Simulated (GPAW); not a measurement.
Computed results, one entry a study.

```cif
data_gas
_symmetry_space_group_name_H-M 'R-3m:H'
_symmetry_Int_Tables_number 166
_cell_length_a 3.6036
_cell_length_b 3.6036
_cell_length_c 23.9679
_cell_angle_alpha 90.000
_cell_angle_beta 90.000
_cell_angle_gamma 120.000
_cell_volume 269.55
loop_
_atom_site_label
_atom_site_type_symbol
_atom_site_symmetry_multiplicity
_atom_site_Wyckoff_symbol
_atom_site_fract_x
_atom_site_fract_y
_atom_site_fract_z
_atom_site_occupancy
Ga1 Ga 6 c 0.00000 0.00000 0.94918 1
S1 S 6 c 0.33333 0.66667 0.90472 1
_calc_subject 'GaS (R-3m): G0W0 with GPAW, start to end'
_calc_method 'DFT, LDA, plane waves, PAW (and 1 further level or step)'
_calc_program 'GPAW 26.7.0'
_calc_settings_of_one_run 'cutoff 450 eV, GPAW PAW setups 1.2.1 data release, 4×4×4 k-mesh, nbands 312'
_calc_cost '3 runs, 5.8 min in all on 4 MPI ranks of Arm Neoverse V1, shared host (the runs of this entry)'
_calc_notes 'The cell and positions are those that the Materials Project relaxed with its own functionals (PBE, PBE+U or r2SCAN), kept fixed. Limits: no spin-orbit coupling. Bands and cutoff are finite, so the gap is not at the basis limit. The miss can reach some tenths of an eV and take either sign; the mesh is an error of its own.'
_calc_lda_gap '1.46 eV, direct'
_calc_g0w0_gap_on_the_mesh '2.92 eV'
_calc_gw_settings '4×4×4 mesh, 140 bands, screening to 78 eV, Godby-Needs plasmon pole'
_calc_known_limits 'not at the basis limit; no spin-orbit coupling'
```

[Paths, hosts, dates, memory and timing lines, banners, echoed tables and standing remarks are left out of the program output.]

[Logs are printed without paths, hosts, clocks, repeated set-up lines and the standing remarks that a program may print on its own settings, such as how far it seeks lower states.]

[Runs of the session that timed out or met a known fault of the program may be left out.]

[Hosts, paths, dates, database ids (printed as entryN), source tags and the programs' standing remarks are cut or masked in the printed files.]
